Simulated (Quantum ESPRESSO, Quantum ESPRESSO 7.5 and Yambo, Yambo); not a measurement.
# PbO (P4/nmm): one start, several treatments of the self-energy

Aim: compare treatments of exchange, screening and correlation for the gap of PbO (P4/nmm).

Method: PBE and many-body steps on it, plane waves, in Quantum ESPRESSO 7.5 and Yambo 5.3.0.

The database entry behind the starting cell differs from later determinations by our own check (c about 1 % long), so it need not match the best structure at ambient conditions.

## 1. The starting structure

Symmetry: P4/nmm, No. 129, tetragonal system. Conventional cell: a = 3.960 Å, b = 3.960 Å, c = 5.070 Å, α = 90.00°, β = 90.00°, γ = 90.00°. Pb has 4 O at 2.32 Å nearest. Nearest to O lie 4 Pb at 2.32 Å. Farther neighbours and most contacts between anions are not listed.

The cell and positions come from the Crystallography Open Database and are kept as given unless a step says otherwise. Spin-orbit coupling is left out unless a step names it.

## 2. Empty states on the mesh, 4×4×2 mesh, 359 bands

This step: Quantum ESPRESSO 7.5; DFT, PBE, plane waves, norm-conserving pseudopotentials.

The sums over transitions need many empty states on a uniform mesh; this step solves for them.

File pw.in:

```
&control
  calculation = 'nscf'
  prefix = 'x'
  outdir = 'o'
  pseudo_dir = 'pseudo'
/
&system
  ibrav = 0
  nat = 4
  ntyp = 2
  ecutwfc = 76.0
  nbnd = 359
  force_symmorphic = .true.
/
&electrons
  conv_thr = 1e-9
  electron_maxstep = 80
  diago_full_acc = .true.
  diago_thr_init = 5e-6
/
ATOMIC_SPECIES
  Pb 207.2 Pb.upf
  O 15.999 O.upf
CELL_PARAMETERS angstrom
  3.9600000000 0.0000000000 0.0000000000
  0.0000000000 3.9600000000 0.0000000000
  0.0000000000 0.0000000000 5.0700000000
ATOMIC_POSITIONS crystal
  Pb 0.0000000000 0.5000000000 0.2385140000
  Pb 0.5000000000 0.0000000000 0.7614860000
  O 0.0000000000 0.0000000000 0.0000000000
  O 0.5000000000 0.5000000000 0.0000000000
K_POINTS automatic
  4 4 2 0 0 0
```

Run with:

```console
$ OMP_NUM_THREADS=1 mpirun -n 4 pw.x -nk 4 -in pw.in > pw.out
```

Output:

```text
Program PWSCF v.7.5 starts

     This program is part of the open-source Quantum ESPRESSO suite
     for quantum simulation of materials; please cite
         "P. Giannozzi et al., J. Phys.:Condens. Matter 21 395502 (2009);
         "P. Giannozzi et al., J. Phys.:Condens. Matter 29 465901 (2017);
         "P. Giannozzi et al., J. Chem. Phys. 152 154105 (2020);
     in publications or presentations arising from this work. More details at

     Atomic positions and unit cell read from directory:
     o/x.save/

     Message from routine setup:
[...]
44.5791  45.4382  45.7789  46.5083  46.5506  46.8209  47.3083  47.4017
     [... 33 further rows ...]
   146.4454 146.6630 146.9594 146.9599 147.7785 148.3308 149.0431 149.0727
   149.2795 149.3844 149.6523 149.6600 150.4401 150.7393 150.7730

          k = 0.0000 0.2500-0.3905 (  6018 PWs)   bands (ev):

     [... further k-points ...]

     highest occupied, lowest unoccupied level (ev):    10.4903   11.6307

     XML data file, pseudopotentials, collected wavefunctions

=------------------------------------------------------------------------------=
   JOB DONE.
=------------------------------------------------------------------------------=
```

Wall time 1.9 min (4 MPI ranks of Arm Neoverse V1, shared host); peak memory 0.98 GiB; 7.6 min of CPU time.

This step gave:

| Item | Value |
| --- | --- |
| gap | 1.140 eV |
| k of the valence top | 0, 0, 0 |
| k of the conduction bottom | -0.5, -0.5, 0 |
| least direct gap | 2.140 eV |
| k points computed | 12 |
| lowest point of the top converged band, above the valence top | 138.5270 eV |

On this mesh the gap is 1.140 eV.

The density comes from a self-consistent run that is not shown.

## 3. Conversion and set-up

This step: Yambo 5.3.0; conversion and set-up on PBE, plane waves, norm-conserving pseudopotentials.

The states are converted to the many-body program's format and the q mesh is built.

Run with:

```console
$ (cd o/x.save; p2y > p2y.log; mv SAVE ../..); yambo > setup.log
```

Output:

```text
 Yambo, version 5.3.0

 [02] CORE Variables Setup
 =========================

  [02.01] Unit cells
  ==================

  Cell kind             :  Unknown
  Atoms in the cell     :  Pb  O
  number of Pb atoms    :  2
  number of O  atoms    :  2

  List of atomic masses
  Mass of Pb    :  207.2000
  Mass of O     :  15.99900

  List of atomic coordinates    : [cc]
  Pb1       :  0.000000  3.741658  2.285182  order 1
  Pb2       :  3.741658  0.000000  7.295730  order 2
  O1       :  0.000000  0.000000  0.000000  order 3
  O2       :  3.741658  3.741658  0.000000  order 4

[...]
K/Q-points units:
 rlu = crystal or reduced units; cc = cartesian coordinates; iku = interal k-units

 Q [ 1]         [rlu]:  0.000000  0.000000  0.000000
 Q [ 2]         [rlu]:  0.000000  0.000000 -0.500000
 Q [ 3]         [rlu]:  0.000000  0.250000  0.000000
[...]
Q [ 8]         [rlu]:  0.250000  0.250000 -0.500000
 Q [ 9]         [rlu]:  0.250000 -0.500000  0.000000
 Q [10]         [rlu]:  0.250000 -0.500000 -0.500000
 Q [11]         [rlu]: -0.500000 -0.500000  0.000000
 Q [12]         [rlu]: -0.500000 -0.500000 -0.500000

  [03.01] X indexes
  =================

   [03.01.01] Sigma indexes
   ========================

 [06] Game Over & Game summary
```

## 4. G0W0, Godby-Needs plasmon pole

Now the one-shot GW correction: screening in the RPA, then the self-energy of the levels asked for.

This step: G0W0 on PBE, plane waves, norm-conserving pseudopotentials.

File gw2.in:

```
HF_and_locXC
gw0
dyson
ppa
em1d
rim_cut
RandQpts= 1000000
RandGvec= 1 RL
EXXRLvcs= 76 Ry
VXCRLvcs= 304 Ry
Chimod= "HARTREE"
% BndsRnXp
 1 | 163 |
%
NGsBlkXp= 11.5 Ry
% LongDrXp
 1 | 1 | 1 |
%
% GbndRnge
 1 | 163 |
%
DysSolver= "n"
ExtendOut
PPAPntXp= 27.21138 eV
% QPkrange
 1 | 1 | 27 | 30 |
 11 | 11 | 27 | 30 |
%
```

Run with:

```console
$ OMP_NUM_THREADS=1 mpirun -n 4 yambo -F gw2.in -J gw2 -C gw2 > gw2.log
```

Output:

```text
 Yambo, version 5.3.0

 [02] CORE Variables Setup
 =========================

  [... cell, symmetries and grids as in the set-up ...]

  [02.05] Energies & Occupations
  ==============================

  [X] === General ===
  [X] Electronic Temperature                        :  0.000000  0.000000 [eV K]
  [X] Bosonic    Temperature                        :  0.000000  0.000000 [eV K]
  [X] Finite Temperature mode                       : no
  [X] El. density                                   :  0.70435E+24 [cm-3]
  [X] Fermi Level                                   :  10.49034 [eV]

  [X] === Gaps and Widths ===
  [X] Conduction Band Min                           :  1.140379 [eV]
  [X] Valence Band Max                              :  0.000000 [eV]
  [X] Filled Bands                                  :  28
  [X] Empty Bands                                   :    29   359
  [X] Direct Gap                                    :  2.139783 [eV]
  [X] Direct Gap localized at k                     :  11
  [X] Indirect Gap                                  :  1.140379 [eV]
  [X] Indirect Gap between kpts                     :   1  11
  [X] Last valence band width                       :  1.733881 [eV]
  [X] 1st conduction band width                     :  2.397823 [eV]

 [03] Transferred momenta grid and indexing
 ==========================================

 IBZ Q-points                                      :  12
 BZ  Q-points                                      :   32

 K/Q-points units:
 rlu = crystal or reduced units; cc = cartesian coordinates; iku = interal k-units

 Q [ 1]         [rlu]:  0.000000  0.000000  0.000000
 Q [ 2]         [rlu]:  0.000000  0.000000 -0.500000
 Q [ 3]         [rlu]:  0.000000  0.250000  0.000000
 Q [ 4]         [rlu]:  0.000000  0.250000 -0.500000
 Q [ 5]         [rlu]:  0.000000 -0.500000  0.000000
 Q [ 6]         [rlu]:  0.000000 -0.500000 -0.500000
 Q [ 7]         [rlu]:  0.250000  0.250000  0.000000
 Q [ 8]         [rlu]:  0.250000  0.250000 -0.500000
 Q [ 9]         [rlu]:  0.250000 -0.500000  0.000000
 Q [10]         [rlu]:  0.250000 -0.500000 -0.500000
 Q [11]         [rlu]: -0.500000 -0.500000  0.000000
 Q [12]         [rlu]: -0.500000 -0.500000 -0.500000

 [04] Coloumb potential Random Integration (RIM)
 ===============================================

  [04.01] RIM initialization
  ==========================

  * Diagonal components only detected *

  8 x (sBL volume)        :  0.115581 [a.u.]
  sBZ random points       :  1000000
  Points outside the sBZ  :   7992674
  RL volume               :  0.462322 [a.u.]
  Integrated volume       :  0.462746 [a.u.]

  [04.02] RIM integrals
  =====================

  Gamma point sphere radius             :  0.088358 [a.u.]
  Points outside the sphere             :   799859
  [Int_sBZ(q=0) 1/q^2]*(Vol_sBZ)^(-1/3) =:  7.508321
                                 should be <:  7.795600

  Summary of Coulomb integrals for non-metallic bands |Q|[au] RIM/Bare

  Q [1] 0.100000E-4 0.963149 * Q [3] 0.209906 0.939180
  Q [7] 0.296853 0.985912 * Q [2] 0.327901 1.190425
  Q [4] 0.389333 1.098551 * Q [5] 0.419813 0.988250
  Q [8] 0.442313 1.058096 * Q [9] 0.469365 0.992508
  Q [6] 0.532693 1.023701 * Q [10] 0.572558 1.017510
  Q [11] 0.593705 0.996346 * Q [12] 0.678237 1.008321

 [WARNING] [Xp] User bands 1-163 break level degeneracy

 [05] Dipoles
 ============

  [05.01] Setup: observables and procedures
  =========================================

  [WARNING] [x,Vnl] slows the Dipoles computation. To neglect it rename the ns.kb_pp file

 [06] Dynamic Dielectric Matrix (PPA)
 ====================================

 [WR./gw2//ndb.pp]---------------------------------------------------------------
  Brillouin Zone Q/K grids (IBZ/BZ)                :   12   32   12   32
  RL vectors                                       :   7421 [WF]
  Coulomb cutoff potential                         : none
  Electronic Temperature                           :  0.000000 [K]
  Bosonic    Temperature                           :  0.000000 [K]
  PPA    diel. fun.  energies                      : Perdew, Burke & Ernzerhof(X)+Perdew, Burke & Ernzerhof(C)
  wavefunctions                                    : Perdew, Burke & Ernzerhof(X)+Perdew, Burke & Ernzerhof(C)
  Global Gauge                                     : length
  X matrix size                                    :   379
  X band range                                     :    1  163
  X e/h energy range                               : -1.000000 -1.000000 [eV]
  X Time ordering                                  : R
  X Hxc Kernel                                     : HARTREE
  X Drude frequency                                :  0.000000  0.000000
  X poles                                          :  100.0000 [o/o]
  RL vectors in the sum                            :   7421
  [r,Vnl] included                                 : yes
  Field direction                                  :  0.577350E-5  0.577350E-5  0.577350E-5
  BZ energy Double Grid                            : no
  BZ energy DbGd points                            : 0
  BZ Q point size factor                           : -1.000000
  X Optical Averaged directions                    : none

 [07] Local Exchange-Correlation + Non-Local Fock
 ================================================

 [VXC] Plane waves :   48109
 [EXS] Plane waves :   6039

 QP @ state[ 1 ] K range:  1  1
 QP @ state[ 1 ] b range:  27  30
 QP @ state[ 2 ] K range:  11  11
 QP @ state[ 2 ] b range:  27  30

 [xc] Functional : Perdew, Burke & Ernzerhof(X)+Perdew, Burke & Ernzerhof(C)
 [xc] LIBXC used to calculate xc functional
  PP Number of Atomic Species                      :  2
  NLCC RL compoments                               :   48109
  PP Number of Atomic Species                      :  2
  NLCC RL compoments                               :   48109

 [xc] E_xc :  -38.90205 [Ha]
      E_xc :  -77.80409 [Ry]

  Local XC kind (lXC) : Perdew, Burke & Ernzerhof(X)+Perdew, Burke & Ernzerhof(C)
  Non-Local XC kind (nlXC) : Hartree-Fock

  Corrections @ K [1] :  [eV]
 <27|nlXC|27> = -24.38328 -0.25504E-16 <27|lXC|27> = -19.64461 -0.18882E-15
 <28|nlXC|28> = -20.42666  0.12505E-18 <28|lXC|28> = -18.04756  0.18882E-15
 <29|nlXC|29> = -8.474783  0.15666E-17 <29|lXC|29> = -12.42384 -0.18882E-15
 <30|nlXC|30> = -6.816506 -0.10357E-17 <30|lXC|30> = -11.34140  0.000000

  Corrections @ K [11] :  [eV]
 <27|nlXC|27> = -24.98348  0.11082E-16 <27|lXC|27> = -20.40860  0.37763E-15
 <28|nlXC|28> = -24.98344 -0.46368E-17 <28|lXC|28> = -20.40860  0.25962E-15
 <29|nlXC|29> = -6.808484 -0.42786E-17 <29|lXC|29> = -10.08601  0.11801E-16
 <30|nlXC|30> = -6.808486 -0.24535E-17 <30|lXC|30> = -10.08601  0.47204E-16

 [08] Dyson equation: Newton solver
 ==================================

  [08.01] G0W0 (W PPA)
  ====================

  [  GW  ] Bands range     :    1  163
  [GW/PPA] G damping       :  0.100000 [eV]

  QP @ state[ 1 ] K range:  1  1
  QP @ state[ 1 ] b range:  27  30
  QP @ state[ 2 ] K range:  11  11
  QP @ state[ 2 ] b range:  27  30

   Sc/G bands                                       :    1  163
   Sc/G damping                                     :  0.100000 ev
   Sc bands terminator                              : no
   Sx RL components                                 :   6039

   QP @ state[ 1 ] K range                          :  1  1
   QP @ state[ 1 ] b range                          :  27  30
   QP @ state[ 2 ] K range                          :  11  11
   QP @ state[ 2 ] b range                          :  27  30
   GF energies kind                                 : Perdew, Burke & Ernzerhof(X)+Perdew, Burke & Ernzerhof(C)
   GF WF`s kind                                     : Perdew, Burke & Ernzerhof(X)+Perdew, Burke & Ernzerhof(C)
   Xs energies kind                                 : Perdew, Burke & Ernzerhof(X)+Perdew, Burke & Ernzerhof(C)
   Xs WF`s kind                                     : Perdew, Burke & Ernzerhof(X)+Perdew, Burke & Ernzerhof(C)

 [11] Game Over & Game summary
```

Numbers from this step:

| Property | Result |
| --- | --- |
| G0W0 gap on the points computed | 1.229 eV |
| starting gap on the mesh | 1.140 eV |
| k of the valence top | 0, 0, 0 |
| k of the conduction bottom | -0.5, -0.5, 0 |
| least direct G0W0 gap on the computed points | 2.111 eV |
| Z at the valence top | 0.7884 |
| Z at the conduction bottom | 0.8360 |

The gap on the mesh goes from 1.14 eV to 1.23 eV, a correction of +0.09 eV.

[end of part 1 of 2]

[Paths, hosts, dates, memory and timing lines, banners, echoed tables and standing remarks are left out of the program output.]

[Logs are printed without paths, hosts, clocks, repeated set-up lines and the standing remarks that a program may print on its own settings, such as how far it seeks lower states.]

[Runs of the session that timed out or met a known fault of the program may be left out.]

[Hosts, paths, dates, database ids (printed as entryN), source tags and the programs' standing remarks are cut or masked in the printed files.]
